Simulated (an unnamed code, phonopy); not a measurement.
Records of electronic-structure calculations.

```
Quasi-harmonic thermodynamics of Cu (Copper, Fm-3m)
1.0
     0.00000    1.78193    1.78193
     1.78193    0.00000    1.78193
     1.78193    1.78193    0.00000
Cu
1
Direct
  0.00000 0.00000 0.00000
# method: DFT PBEsol, scalar-relativistic, plane waves, PAW
# program: the unnamed code and phonopy 4.10.0
# settings of one run: cutoff 487.2 eV, 12×12×12 k-mesh, Methfessel-Paxton occupations, smearing width 0.2 eV, search for lower states off, highest temperature 1200 K, menu sort converge, 6×6×6 q-mesh, PAW set soft 2
# cost: 8 runs, 57 min in all on 8 threads of Arm Neoverse V2, shared host (the runs of this entry)
# notes: The program’s warnings: thermal expansion settings.
# settings of these figures: PBEsol, 487.2 eV, k 12×12×12, q 6×6×6
# volume expansion coefficient at 298 K: 45.77 1e-6/K
# C_P at 298 K: 24.38 J/mol-atom/K
# entropy at 298 K: 32.01 J/mol-atom/K
# isothermal bulk modulus at 298 K: 156.1 GPa
# Grüneisen parameter at 298 K: 2.082
# volume at 298 K: 11.47 Å³/atom
# principal linear expansion coefficients at 298 K: 15.26, 15.26, 15.26 1e-6/K
```

[Logs are printed without paths, hosts, clocks, repeated set-up lines and the standing remarks that a program may print on its own settings, such as how far it seeks lower states.]

[Hosts, paths, dates, database ids (printed as entryN), source tags and the programs' standing remarks are cut or masked in the printed files.]

[A step with changed settings may run another functional than the one named; its input shows which.]
